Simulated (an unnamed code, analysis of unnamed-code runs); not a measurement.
# V_C-Ir_B in MgB2C2 (Pnnm), charge −1, part 2 of 2

How does the lattice of MgB2C2 (Pnnm) respond to V_C-Ir_B at charge −1, and which states lie at the filling edge? The model is a cell of 60 host atoms with 1 site emptied and 1 Ir put on a site of the host.

unnamed code; plane-wave PAW DFT, PBEsol; relaxation and single points of a defect supercell at fixed charge in a uniform background.

So far: The structure; Geometry, PBEsol.

### 3. Single point

Level of this step: plane-wave PAW DFT, PBEsol; single point of a charged defect supercell on the structure relaxed with PBEsol; PAW set soft_1 (unnamed code).

This run also reports how far each state near the gap is spread, and the spin density at the nuclei.

qm1_M1.point/input.yaml

```yaml
crystal:
  checkpoint: "../qm1_M1.relax_smeared.run"
  host: checkpoint
total_charge: -1
basis:
  ecutwfc: 420
  xc_grid: 2
hamiltonian:
  xc: pbesol
  pseudopotentials: { kind: paw, paw: { folder: soft_1 }, xc_functional: pbe }
kpoints:
  mp_grid: { grid: [1, 1, 1] }
magnetization:
  spin_polarized: true
  initial_magnetization: 1
  spin_locking: { lock_magnetization: hard }
scf:
  occupations: { method: fermi_dirac, width: 0.01 }
  max_iter: 100
output:
  forces: true
  eigenvalues: true
  charged_corrections:
    epsilon: [10.49, 6.47, 9.36]
    static_epsilon: [15.97, 10.3, 13.23]
    defect_position: [0.597848, 0.64776, 0.5]
  eigenstates: { localisation: true }
  populations: true
  efg: {}
checkpoint:
  read: "../qm1_M1.relax_smeared.run"
  write: "../qm1_M1.point.run"
  compress: false
  write_wavefunctions: false
  write_every: 100000
```

On the command line:

```
dft run input.yaml --threads 4 --pin off --max-ram 7536MiB --backend cpu --events-out ev --progress --plain --runs-dir out
```

Numbers of over 12 decimals in the logs are rounded to 6 here.

Output:

```text
[...]
crystal.checkpoint: the structure is that of <dir>, a `relax` run, at its step 14: its result, under pbesol at a charge of -1 e; 59 atoms read, 0 with a starting moment; crystal.structure_sha256 for this input is
Ir: output.efg is read without spin–orbit coupling, which moves field gradients at and beside such atoms by some per cent and up to a factor of two; PAW files take it under magnetization.noncollinear and magnetization.spin_orbit
[...]
Crystal: 59 atoms, lattice volume = 549.435 Å³
Basis set: ecut = 420 eV, 10723 PW (Γ), exchange–correlation on 120×120×120 points (8 copies of the dense FFT grid, shifted against one another)
Bands: 209, of which v1, the nominal top of the filled ones, is band 150 counted from 1 (149 counted from 0)
Symmetry: 1 space group operations
[...]
k-points: 1
[...]
Starting moments: Σ|m| = 1 μB on 59 of 59 sites; this step starts from the density that it was given
[...]
SCF iter   1: F=—  HF=-43926.446496 eV  |F-HF|=—  |Δ(HF+E_count)|=         —  Δρ=4.35e-7 (↑4.35e-7 ↓3.69e-7)  dr2=6.62e-9  dr2_m=1.25e-10  M=1.000 μB ∫|m|=1.127 μB  β_m=0.30  ethr=7.01e-12  ⟨swp⟩=3.5  Hψ=1007  notcnv=0
[...]
spin=Collinear: Resta preconditioning applied to the charge; magnetization (m = ρ↑ − ρ↓) channel mixes plain (no charge-response kernel on spin).
SCF iter   2: F=-43926.446496 eV  HF=-43926.446496 eV  |F-HF|=1.46e-11  |Δ(HF+E_count)|=  7.28e-10  Δρ=2.03e-7 (↑2.03e-7 ↓1.74e-7)  dr2=5.10e-10  dr2_m=8.55e-11  M=1.000 μB ∫|m|=1.127 μB  ethr=2.21e-12  ⟨swp⟩=2.0  Hψ=725  notcnv=0
SCF 1 converged in 2 iterations: F = -43926.446496 eV  dr2 = 5.10e-10
[...]
SCF converged after 2 iterations
Magnetization: 1.0000 μB (150.0000 up, 149.0000 down)
Absolute magnetization: 1.1287 μB (∫|ρ↑−ρ↓|, with the PAW one-centre terms)
[...]
Per-site moments (μB) at R_I (Å): [(0.000767402, 0.939238), (0.000192404, 0.954435), (0.0014885, 0.944959), [... 56 left out ...]
Free energy (F): -43926.446496 eV
[...]
Internal energy: -43926.446496 eV  (E = F + TS)
E sigma→0 (E₀):  -43926.446496 eV
Fermi energy:    9.344336 (↑ 9.414468, ↓ 8.992204) eV
[...]
--- Forces (eV/Å), atoms counted from 1 ---
  atom   1  Mg    -0.00032326    -0.00009508     0.00003692
  atom   2  Mg     0.00005456    -0.00024563    -0.00002546
  [... 5 atoms left out ...]
  atom   8  B     -0.00006385     0.00048923     0.00066134
  [... 5 atoms left out ...]
  atom  14  C     -0.00112727     0.00058003     0.00225605
  [... 7 atoms left out ...]
  atom  22  Mg    -0.00030341     0.00033183    -0.00005837
  [... 1 atom left out ...]
  atom  24  Mg     0.00068221     0.00004521    -0.00042906
  [... 3 atoms left out ...]
  atom  28  Ir     0.00204960    -0.00140294     0.00192700
  atom  29  B      0.00074501     0.00007463    -0.00204012
  [... 9 atoms left out ...]
  atom  39  C     -0.00097135     0.00111694     0.00014647
  [... 3 atoms left out ...]
  atom  43  Mg    -0.00074679    -0.00047313     0.00019862
  [... 4 atoms left out ...]
  atom  48  B     -0.00044577     0.00196218     0.00164394
  [... 10 atoms left out ...]
  atom  59  C      0.00101853    -0.00022129    -0.00218993
  max |Σ_I F_I| component: 9.58e-6 eV/Å
--- PAW observables at the nuclei: V_zz in 10²¹ V/m², potentials from the cell's mean, atoms counted from 1 ---
  [... 14 lines on atoms farther from the defect left out ...]
  atom   8  B  V_zz =    +2.998617   η = 0.1100   by run symmetry: allowed
            electrostatic potential = -325.827293 V   contact ρ = 482.666416 e/Å³   contact ρ_s (e/Å³): all electrons +0.071265, valence +0.080517
  [... 10 lines on atoms farther from the defect left out ...]
  atom  14  C  V_zz =    +2.535578   η = 0.0692   by run symmetry: allowed
[...]
atom  22  Mg V_zz =    -0.834503   η = 0.1113   by run symmetry: allowed
[...]
atom  24  Mg V_zz =    -1.817202   η = 0.6204   by run symmetry: allowed
[...]
atom  28  Ir V_zz =   +79.325704   η = 0.7798   by run symmetry: allowed
[...]
atom  29  B  V_zz =    +2.914935   η = 0.1437   by run symmetry: allowed
[...]
atom  39  C  V_zz =    +2.981108   η = 0.4897   by run symmetry: allowed
[...]
atom  43  Mg V_zz =    -1.748840   η = 0.5870   by run symmetry: allowed
[...]
atom  48  B  V_zz =    +2.927626   η = 0.0415   by run symmetry: allowed
[...]
atom  59  C  V_zz =    +2.860068   η = 0.6697   by run symmetry: allowed
[...]
F Makov-Payne    = n/a  (the rows are of the electrons' constant alone; dft place-levels tells what screens the charge)
[...]
--- Band table (eV) ---
[...]
--- Löwdin populations: 59 sites ---
  site symbol       q [e]    m [muB]
     0     Mg      8.3222    -0.0003
     1     Mg      8.3195     0.0002
  [... 5 atoms left out ...]
     7      B      3.1920     0.0013
  [... 5 atoms left out ...]
    13      C      4.6300     0.0538
  [... 7 atoms left out ...]
    21     Mg      8.3712    -0.0007
  [... 1 atom left out ...]
    23     Mg      8.4040     0.0079
  [... 3 atoms left out ...]
    27     Ir     16.8202     0.0873
    28      B      3.4607     0.1423
  [... 9 atoms left out ...]
    38      C      4.7679     0.1671
  [... 3 atoms left out ...]
    42     Mg      8.4034     0.0066
  [... 4 atoms left out ...]
    47      B      3.4730     0.1252
  [... 10 atoms left out ...]
    58      C      4.7744     0.1678
  spilling = 0.005527 (of n_electrons = 299.000000)
```

Elapsed: 10 s, on 4 threads of Arm Neoverse V1, shared host; peak memory 0.97 GiB; 37 s of CPU time.

States next to the filling edge at the first k-point, on the run's own zero (eigenstates.tsv). The participation number counts the atoms that a state is spread over, of 59; bands count from 0.

| spin | band | energy (eV) | occupation | participation | largest share on | share |
| --- | --- | --- | --- | --- | --- | --- |
| down | 143 | 7.761 | 1.00 | 23.1 | Ir28 | 0.13 |
| down | 144 | 7.896 | 1.00 | 17.1 | Ir28 | 0.21 |
| down | 145 | 7.934 | 1.00 | 31.9 | Ir28 | 0.05 |
| down | 146 | 7.998 | 1.00 | 9.6 | Ir28 | 0.30 |
| down | 147 | 8.268 | 1.00 | 8.5 | Ir28 | 0.32 |
| down | 148 | 8.501 | 1.00 | 11.8 | Ir28 | 0.27 |
| down | 149 | 9.483 | 0.00 | 14.4 | Ir28 | 0.14 |
| down | 150 | 9.651 | 0.00 | 25.0 | Ir28 | 0.12 |
| down | 151 | 10.066 | 0.00 | 33.9 | B6 | 0.06 |
| down | 152 | 10.175 | 0.00 | 43.9 | B9 | 0.06 |
| down | 153 | 10.546 | 0.00 | 24.0 | C33 | 0.09 |
| up | 144 | 7.836 | 1.00 | 15.0 | Ir28 | 0.23 |
| up | 145 | 7.925 | 1.00 | 28.6 | Ir28 | 0.08 |
| up | 146 | 7.938 | 1.00 | 15.3 | Ir28 | 0.23 |
| up | 147 | 8.217 | 1.00 | 8.5 | Ir28 | 0.32 |
| up | 148 | 8.460 | 1.00 | 13.8 | Ir28 | 0.24 |
| up | 149 | 9.206 | 1.00 | 13.0 | Ir28 | 0.15 |
| up | 150 | 9.623 | 0.00 | 24.7 | Ir28 | 0.12 |
| up | 151 | 10.014 | 0.00 | 33.7 | B6 | 0.06 |
| up | 152 | 10.158 | 0.00 | 44.2 | B9 | 0.06 |
| up | 153 | 10.519 | 0.00 | 24.2 | Ir28 | 0.09 |
| up | 154 | 10.924 | 0.00 | 29.7 | B30 | 0.07 |

Under PBEsol at the zone centre alone, the highest filled state is spin up, spread over 13 of 59 atoms, and the lowest empty one, 0.28 eV above it, is spin down, spread over 14 of 59 atoms.

Löwdin populations of the atoms near the centre, and their excess over far atoms of the same element, which can also hold differences between inequivalent host sites (the log counts sites from 0):

| atom | distance from the centre (Å) | electrons | excess |
| --- | --- | --- | --- |
| Ir28 | 0.29 | 16.820 | - |
| B48 | 2.04 | 3.473 | 0.295 |
| B29 | 2.06 | 3.461 | 0.283 |
| C59 | 2.15 | 4.774 | 0.147 |
| C39 | 2.17 | 4.768 | 0.141 |
| Mg43 | 2.26 | 8.403 | 0.078 |
| Mg24 | 2.30 | 8.404 | 0.079 |
| Mg22 | 2.77 | 8.371 | 0.046 |

The largest moments in the atoms' spheres: C39 0.07, C59 0.07, Ir28 0.06, B29 0.05, B48 0.04, C14 0.04 μB.

Contact couplings A = (2/3) μ0 ge μB gN μN ρs / (2S h), for each element's most abundant magnetic isotope:

| atom | isotope | distance from the centre (Å) | contact spin density (e/Å³) | A (MHz) |
| --- | --- | --- | --- | --- |
| B29 | 11B | 2.06 | 0.214 | 45.5 |
| C59 | 13C | 2.15 | 0.261 | 43.5 |
| C39 | 13C | 2.17 | 0.251 | 41.7 |
| B48 | 11B | 2.04 | 0.179 | 38.0 |
| C14 | 13C | 2.92 | 0.150 | 24.9 |
| B8 | 11B | 2.92 | 0.0713 | 15.1 |
| C58 | 13C | 3.32 | 0.0348 | 5.8 |
| B49 | 11B | 3.38 | 0.0250 | 5.3 |
| Ir28 | 193Ir | 0.29 | -0.332 | -4.3 |
| Mg24 | 25Mg | 2.30 | 0.0693 | -2.8 |

From the caveats of place-levels on the PBEsol run of this state at the zone centre alone, each cut to its opening words:

- charge −1 (1 μB): it parts from the run at its places by a charge that spreads by about 1.9 Å along one vector (1.4 Å or more is wide), by its potential at epsilon [10.49, 6.47, [...]
- charge −1 (1 μB): its only k-point is the zone centre, where a defect's energies can be off by tenths of an eV or more
- charge −1 (1 μB): its displacements don't fall off away from the defect: farther atoms stand 0.041 Å off the host's places
- charge −1 (1 μB): flagged: stability check not made

### 4. Summary of results

| Quantity | Value |
| --- | --- |
| charge | −1 |
| total moment | 1.00 μB, locked in the input |
| energy gained in the first finished relaxation of this state as set up | 12.62 eV, from the randomly displaced start |
| largest displacement from the ideal sites | 0.72 Å |
| atoms nearest to the centre | Ir 0.29, B 2.04, B 2.06, C 2.15, C 2.17, Mg 2.26, Mg 2.30 Å |
| correction by place-levels, image charge and alignment (PBEsol) | -0.20 eV |
| highest filled state at the first k-point | spin up, spread over 13 of 59 atoms |
| lowest empty state at the first k-point | 0.28 eV above it, spin down, spread over 14 of 59 atoms |
| largest contact hyperfine coupling | 45 MHz (11B, B29) |

In words: At charge −1 the cell relaxes by 12.62 eV from its start (a figure that depends in part on that start) in its first finished relaxation; after the last one (PBEsol) atoms stand up to 0.72 Å from the ideal sites; at the first k-point the highest filled state is spread over 13 of 59 atoms and the lowest empty one lies 0.28 eV above it. place-levels (PBEsol) holds charge −1 at 1 μB, and puts (0/−1) at 1.12 eV above the valence top, with a gap of 1.25 eV. The energy fell by 12.617 eV from the randomly displaced start; against the sites as typed, Ir28 ends farthest off, by 0.72 Å, once the mean shift is taken out. Against a neutral run at the same places, place-levels reads the difference in charge as wide (1.91 Å where it is widest against the cell, wide from 1.44 Å); the carrier so read can be that of either run. What this leaves open: sampling at the zone centre alone can move energies of charged and open-shell states by tenths of an eV or more in cells of this size; the images are only 8.3 Å apart; PBEsol makes the gap too small and tends to spread out bound carriers; spin–orbit coupling, which can matter with heavy atoms, is left out.

[Logs are printed without paths, hosts, clocks, repeated set-up lines and the standing remarks that a program may print on its own settings, such as how far it seeks lower states.]

[Hosts, paths, dates, database ids (printed as entryN), source tags and the programs' standing remarks are cut or masked in the printed files.]

[A defect's name tells the site on which it was built; relaxed atoms can leave that site.]

[For some hosts the program warned that the k-mesh of the response run may be too coarse for force constants and the static dielectric constant; such warnings are not shown here.]
